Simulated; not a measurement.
# V_S in Cs2S (Pnma), charge −1

One charge state (−1) of a vacancy in Cs2S (Pnma), run in a cell of 96 host atoms with 1 S taken out.

Program: an electronic-structure code. Level of theory: plane-wave PAW DFT, PBEsol, PBE0 form with 0.248 exact exchange and wPBEh; relaxation and single points of a defect supercell at fixed charge in a uniform background. Results are calculated unless marked as measured.

Most raw output is cut from this account.

In doubt: a hybrid run on one k-point (steps 4, 5), which bears on gaps, levels and energies.

## 1. The structure

The cell holds 95 atoms: 64 Cs and 31 S. Its edges and angles: a = 17.470 Å, b = 13.899 Å, c = 20.987 Å, α = 90.0°, β = 90.0°, γ = 51.1°. It derives from Cs2S (space group Pnma). Nearest the centre at fractional (0.690, 0.375, 0.447): Cs61 at 3.43 Å, Cs83 at 3.46 Å, Cs82 at 3.46 Å, Cs77 at 3.49 Å, Cs10 at 3.49 Å, Cs56 at 3.61 Å, Cs55 at 3.61 Å, Cs51 at 4.15 Å. The cell carries charge −1.

The host's dielectric constants go in as inputs: (4.04, 3.97, 4.07) for the electrons alone, (14.66, 12.99, 11.91) with the ions, computed on the host (DFPT, PBEsol).

The cell's shortest repeat is 13.9 Å.

The run is spin-polarised, with the moment locked to 1 μB.

## 2. Relaxing the atoms, PBEsol

Each atom starts 0.03 Å or so off its site in a random direction: a symmetric start keeps its symmetry, and would miss off-centre moves and Jahn–Teller distortions. Forces are taken at the zone centre alone. The cell holds 1 electron more than the neutral one, with a uniform background that keeps it neutral on the whole. The electron count is odd, so at least one spin is unpaired; this run locks the moment at 1 μB.

qm1_M1.relax/input.yaml

```yaml
crystal:
  lattice:
    - [8.73490565, 0.0, 0.0]
    - [8.73490565, 10.8115956, 0.0]
    - [0.0, 0.0, 10.49372762]
  atoms:
    - { symbol: Cs, position: [0.105964, 0.375, 0.332957] }
    - { symbol: Cs, position: [0.605964, 0.875, 0.332957] }
    - { symbol: Cs, position: [0.394036, 0.125, 0.667043] }
    - { symbol: Cs, position: [0.894036, 0.625, 0.667043] }
    - { symbol: Cs, position: [0.105964, 0.875, 0.167043] }
    - { symbol: Cs, position: [0.605964, 0.375, 0.167043] }
    - { symbol: Cs, position: [0.394036, 0.625, 0.832957] }
    - { symbol: Cs, position: [0.894036, 0.125, 0.832957] }
    - { symbol: Cs, position: [0.481922, 0.875, 0.922867] }
    - { symbol: Cs, position: [0.981922, 0.375, 0.922867] }
    - { symbol: Cs, position: [0.018078, 0.625, 0.077133] }
    - { symbol: Cs, position: [0.518078, 0.125, 0.077133] }
    - { symbol: Cs, position: [0.481922, 0.375, 0.577133] }
    - { symbol: Cs, position: [0.981922, 0.875, 0.577133] }
    - { symbol: Cs, position: [0.018078, 0.125, 0.422867] }
    - { symbol: Cs, position: [0.518078, 0.625, 0.422867] }
    - { symbol: S, position: [0.38012, 0.875, 0.606743] }
    - { symbol: S, position: [0.88012, 0.375, 0.606743] }
    - { symbol: S, position: [0.11988, 0.625, 0.393257] }
    - { symbol: S, position: [0.61988, 0.125, 0.393257] }
    - { symbol: S, position: [0.38012, 0.375, 0.893257] }
    - { symbol: S, position: [0.88012, 0.875, 0.893257] }
    - { symbol: S, position: [0.11988, 0.125, 0.106743] }
    - { symbol: S, position: [0.61988, 0.625, 0.106743] }
  supercell: [2, 1, 2]
  defects: [{ vacancy: 68 }]
total_charge: -1
basis:
  ecutwfc: 420
  xc_grid: 2
hamiltonian:
  xc: pbesol
kpoints:
  mp_grid: { grid: [1, 1, 1] }
magnetization:
  spin_polarized: true
  initial_magnetization: 1
  spin_locking: { lock_magnetization: hard }
scf:
  occupations: { method: fixed }
  max_iter: 60
output:
  forces: true
  charged_corrections:
    epsilon: [4.04, 3.97, 4.07]
    static_epsilon: [14.66, 12.99, 11.91]
    defect_position: [0.689851, 0.375, 0.444555]
relax:
  f_tol: 0.02
  max_steps: 60
  random_displacement: { amplitude: 0.03, seed: 3760 }
checkpoint:
  write: "../qm1_M1.relax.run"
  compress: false
  write_wavefunctions: true
  write_every: 100000
```

Run with:

```sh
dft run input.yaml --threads 32 --pin off --max-ram 131891MiB --backend cuda --events-out ev --progress --plain --runs-dir out
```

Run time: 7.8 s. Hardware: 1 × NVIDIA GB200 with 32 threads of Arm Neoverse V2, shared host; peak memory 3.4 GiB.

Step by step:

```csv
step,energy less that of the first step (eV),largest force component (eV/Å)
1,0.0000,0.2368
2,-0.2147,0.1306
3,-0.3195,0.0376
4,-0.3327,0.0100
```

The atoms that moved most (Å, from the sites as typed, ahead of the random displacement):

```csv
atom,dx,dy,dz,length
Cs55,0.172,0.285,-0.058,0.338
Cs56,0.173,-0.285,-0.058,0.338
Cs51,-0.172,-0.057,-0.174,0.251
Cs77,0.227,0.004,0.104,0.249
Cs4,-0.171,0.054,-0.173,0.249
Cs10,-0.206,-0.003,-0.047,0.211
Cs83,-0.008,-0.071,0.105,0.127
Cs82,-0.012,0.070,0.104,0.126
```

The largest force component ends at 0.0100 eV/Å, within the tolerance of 0.02 eV/Å. The energy fell by 0.33 eV, counted from the randomly displaced start.

The atoms nearest to the centre after the run:

```csv
atom,distance (Å)
Cs61,3.510
Cs83,3.578
Cs82,3.580
Cs10,3.693
Cs77,3.703
Cs56,3.942
Cs55,3.944
Cs4,4.368
Cs51,4.369
```

## 3. Single point

Defect states can disperse in a cell of this size, so the energy is taken again at a 2×2×2 shifted mesh, on the relaxed structure. This run also reports how far each state near the gap is spread, and the spin density at the nuclei.

The sampling is now a 2×2×2 shifted mesh.

qm1_M1.semi/input.yaml

```yaml
crystal:
  checkpoint: "../qm1_M1.relax.run"
  host: checkpoint
total_charge: -1
basis:
  ecutwfc: 420
  xc_grid: 2
hamiltonian:
  xc: pbesol
kpoints:
  mp_grid: { grid: [2, 2, 2], shift: [0.5, 0.5, 0.5] }
magnetization:
  spin_polarized: true
  initial_magnetization: 1
  spin_locking: { lock_magnetization: hard }
scf:
  occupations: { method: fixed }
  max_iter: 60
output:
  forces: true
  charged_corrections:
    epsilon: [4.04, 3.97, 4.07]
    static_epsilon: [14.66, 12.99, 11.91]
    defect_position: [0.689851, 0.375, 0.444555]
  eigenvalues: true
  eigenstates: { localisation: true }
  efg: {}
checkpoint:
  read: "../qm1_M1.relax.run"
  write: "../qm1_M1.semi.run"
  compress: false
  write_wavefunctions: false
  write_every: 100000
```

Wall time 23 s (1 × NVIDIA GB200 with 32 threads); peak memory 6.9 GiB.

Under PBEsol at a 2×2×2 shifted mesh the largest force component on this structure is 0.07 eV/Å.

States next to the filling edge at the first k-point, on the run's own zero (eigenstates.tsv). The participation number counts the atoms that a state is spread over, of 95; bands count from 0.

```csv
spin,band,energy (eV),occupation,participation,largest share on,share
down,375,4.491,1.00,28.7,S21,0.08
down,376,4.498,1.00,21.1,S48,0.14
down,377,4.533,1.00,27.1,S21,0.08
down,378,4.549,1.00,33.5,S48,0.07
down,379,4.572,1.00,30.6,S48,0.06
down,380,6.515,1.00,18.3,Cs83,0.09
down,381,7.044,0.00,72.0,Cs77,0.03
down,382,7.328,0.00,78.8,Cs77,0.03
down,383,7.368,0.00,68.8,Cs83,0.04
down,384,7.542,0.00,54.0,Cs51,0.06
down,385,7.607,0.00,63.2,Cs55,0.04
up,376,4.495,1.00,21.2,S48,0.14
up,377,4.531,1.00,27.1,S21,0.08
up,378,4.547,1.00,33.5,S48,0.07
up,379,4.570,1.00,30.6,S48,0.07
up,380,6.437,1.00,16.7,Cs61,0.10
up,381,6.997,1.00,74.5,Cs77,0.03
up,382,7.295,0.00,75.8,Cs77,0.03
up,383,7.332,0.00,71.2,Cs83,0.04
up,384,7.503,0.00,50.4,Cs51,0.07
up,385,7.568,0.00,61.6,Cs55,0.05
up,386,7.596,0.00,37.4,Cs77,0.08
```

The largest moments in the atoms' spheres: Cs56 0.01, Cs82 0.00, Cs4 0.00, Cs77 0.00, Cs61 0.00, Cs10 0.00 μB.

Contact couplings A = (2/3) μ0 ge μB gN μN ρs / (2S h), for each element's most abundant magnetic isotope:

```csv
atom,isotope,distance from the centre (Å),contact spin density (e/Å³),A (MHz)
Cs56,133Cs,3.94,1.65,144.4
Cs31,133Cs,12.14,1.51,132.2
Cs27,133Cs,10.84,1.43,125.2
Cs6,133Cs,10.21,1.42,123.9
Cs12,133Cs,11.83,1.29,112.8
Cs2,133Cs,8.36,1.24,108.3
Cs75,133Cs,10.84,1.24,108.1
Cs4,133Cs,4.37,1.23,107.8
Cs5,133Cs,9.60,1.23,107.3
Cs33,133Cs,12.06,1.23,107.3
```

## 4. Single point, PBE0 form with 0.248 exact exchange

Exact exchange opens the gap and lessens the self-interaction that spreads bound carriers; this run is a single point, since a relaxation would cost many times more. This run also reports how far each state near the gap is spread, and the spin density at the nuclei.

The sampling is now the zone centre alone.

qm1_M1.hyb/input.yaml, as its differences from qm1_M1.semi/input.yaml of step 3:

```diff
@@ -8,5 +8,5 @@
 hamiltonian:
-  xc: pbesol
+  xc: { preset: pbe0, exx: 0.248 }
 kpoints:
-  mp_grid: { grid: [2, 2, 2], shift: [0.5, 0.5, 0.5] }
+  mp_grid: { grid: [1, 1, 1] }
 magnetization:
@@ -29,3 +29,3 @@
   read: "../qm1_M1.relax.run"
-  write: "../qm1_M1.semi.run"
+  write: "../qm1_M1.hyb.run"
   compress: false
```

Wall time 43 s (1 × NVIDIA GB200 with 32 threads); peak memory 4.7 GiB.

Under PBE0 form with 0.248 exact exchange at the zone centre alone the largest force component on this structure is 0.08 eV/Å.

Under PBE0 form with 0.248 exact exchange at the zone centre alone, the highest filled state is spin up, spread over 80 of 95 atoms, and the lowest empty one, 0.59 eV above it, is spin down, spread over 79 of 95 atoms.

The largest moments in the atoms' spheres: Cs27 0.00, Cs75 0.00, Cs77 0.00, Cs61 0.00, Cs31 0.00, Cs32 0.00 μB.

Isotropic hyperfine couplings from the contact spin densities (Fermi contact term with core polarisation, no dipolar part), the largest:

```csv
atom,isotope,distance from the centre (Å),contact spin density (e/Å³),A (MHz)
Cs31,133Cs,12.14,1.91,166.8
Cs32,133Cs,12.13,1.90,166.5
Cs27,133Cs,10.84,1.87,163.6
Cs79,133Cs,10.52,1.87,163.3
Cs75,133Cs,10.84,1.87,163.2
```

## 5. Single point, wPBEh

Exact exchange opens the gap and lessens the self-interaction that spreads bound carriers; this run is a single point, since a relaxation would cost many times more.

qm1_M1.hyb2/input.yaml, as its differences from qm1_M1.hyb/input.yaml of step 4:

```diff
@@ -8,3 +8,3 @@
 hamiltonian:
-  xc: { preset: pbe0, exx: 0.248 }
+  xc: wpbeh
 kpoints:
@@ -25,9 +25,7 @@
   eigenvalues: true
-  eigenstates: { localisation: true }
-  efg: {}
 checkpoint:
   read: "../qm1_M1.relax.run"
-  write: "../qm1_M1.hyb.run"
+  write: "../qm1_M1.hyb2.run"
   compress: false
-  write_wavefunctions: false
+  write_wavefunctions: true
   write_every: 100000
```

Elapsed: 35 s, on 1 × NVIDIA GB200 with 32 threads; peak memory 4.3 GiB; 97 s of CPU time.

Under wPBEh at the zone centre alone the largest force component on this structure is 0.08 eV/Å. Filled and empty levels lie 0.13 eV apart, against 0.11 eV under PBEsol at the same k-points.

The largest moments in the atoms' spheres: Cs77 0.01, Cs61 0.01, Cs83 0.00, Cs82 0.00, Cs10 0.00, Cs27 0.00 μB.

From the caveats of place-levels on the wPBEh run of this state at the zone centre alone, each cut to its opening words:

- charge −1 (1 μB): its energy less the host's errs by more the larger the cell: their exchange is not summed between the same points
- charge −1 (1 μB): how wide its charge is, is not read beside other atoms or cores, and a band state would take no correction
- charge −1 (1 μB): its only k-point is the zone centre, where a defect's energies can be off by tenths of an eV or more
- charge −1 (1 μB): a band-filling correction moves a carrier to the host's band edge, which changes its energy by -0.179 eV
- charge −1 (1 μB): its alignment with the host at atomic sites is doubtful: the mean over the far sites moves by -0.0640 eV from their farther parts to their nearer, more than [...]
- charge −1 (1 μB): its sublattices stand up to 0.0141 Å off the host's, which by the two runs' forces adds about -0.01 eV to its energy against the host's, and moves the band [...]
- charge −1 (1 μB): flagged: gap may close across zone
- charge −1 (1 μB): flagged: stability check not made

## 6. Summary of results

```
charge                                                                                             : −1
total moment                                                                                       : 1.00 μB, locked in the input
energy gained in the first finished relaxation of this state as set up                             : 0.33 eV, from the randomly displaced start
largest displacement from the ideal sites (PBEsol)                                                 : 0.34 Å
atoms nearest to the centre (PBEsol)                                                               : Cs 3.51, Cs 3.58, Cs 3.58, Cs 3.69, Cs 3.70, Cs 3.94, Cs 3.94 Å
states at the filling edge (PBEsol, 2×2×2 shifted mesh)                                            : highest filled above lowest empty
largest moment in an atom's sphere (PBEsol, 2×2×2 shifted mesh)                                    : 0.01 μB on Cs56, 3.9 Å from the centre
highest filled state at the first k-point (PBE0 form with 0.248 exact exchange, zone centre alone) : spin up, spread over 80 of 95 atoms
lowest empty state at the first k-point (PBE0 form with 0.248 exact exchange, zone centre alone)   : 0.59 eV above it, spin down, spread over 79 of 95 atoms
largest moment in an atom's sphere (PBE0 form with 0.248 exact exchange, zone centre alone)        : 0.00 μB on Cs27, 10.8 Å from the centre; 6 others come within a tenth of that
largest moment in an atom's sphere (wPBEh, zone centre alone)                                      : 0.01 μB on Cs77, 3.7 Å from the centre; 1 other comes within a tenth of that
```

What this shows: At charge −1 the cell relaxes by 0.33 eV from its start (a figure that depends in part on that start) in its first finished relaxation; after the last one (PBEsol) atoms stand up to 0.34 Å from the ideal sites; at the first k-point (PBE0 form with 0.248 exact exchange, zone centre alone) the highest filled state is spread over 80 of 95 atoms and the lowest empty one lies 0.59 eV above it. place-levels (wPBEh) holds charge −1 at 1 μB, and puts (0/−1) at 3.06 eV (with band filling) above the valence top, with a gap of 3.04 eV. The energy fell by 0.333 eV from the randomly displaced start; against the sites as typed, Cs55 ends farthest off, by 0.34 Å. Under PBEsol at a 2×2×2 shifted mesh, the highest filled level lies above the lowest empty one, over k-points or spin channels, which fixed occupations don't describe. Under PBEsol at a 2×2×2 shifted mesh, the place-levels run that reads this state adds a band-filling term of -0.52 eV, which it does where it finds carriers beyond a band edge of the host. Under PBEsol the spin or a carrier reads as spread out; as far as it is, those hyperfine couplings shrink as the cell grows and aren't those of a centre alone. Under PBE0 form with 0.248 exact exchange the spin or a carrier reads as spread out; as far as it is, those hyperfine couplings shrink as the cell grows and aren't those of a centre alone. Under wPBEh at the zone centre alone, the place-levels run that reads this state adds a band-filling term of -0.18 eV, which it does where it finds carriers beyond a band edge of the host. Limits (PBEsol results): PBEsol makes the gap too small and tends to spread out bound carriers; spin–orbit coupling, which can matter with heavy atoms, is left out.

[Logs are printed without paths, hosts, clocks, repeated set-up lines and the standing remarks that a program may print on its own settings, such as how far it seeks lower states.]

[Hosts, paths, dates, database ids (printed as entryN), source tags and the programs' standing remarks are cut or masked in the printed files.]

[A defect's name tells the site on which it was built; relaxed atoms can leave that site.]

[For some hosts the program warned that the k-mesh of the response run may be too coarse for force constants and the static dielectric constant; such warnings are not shown here.]
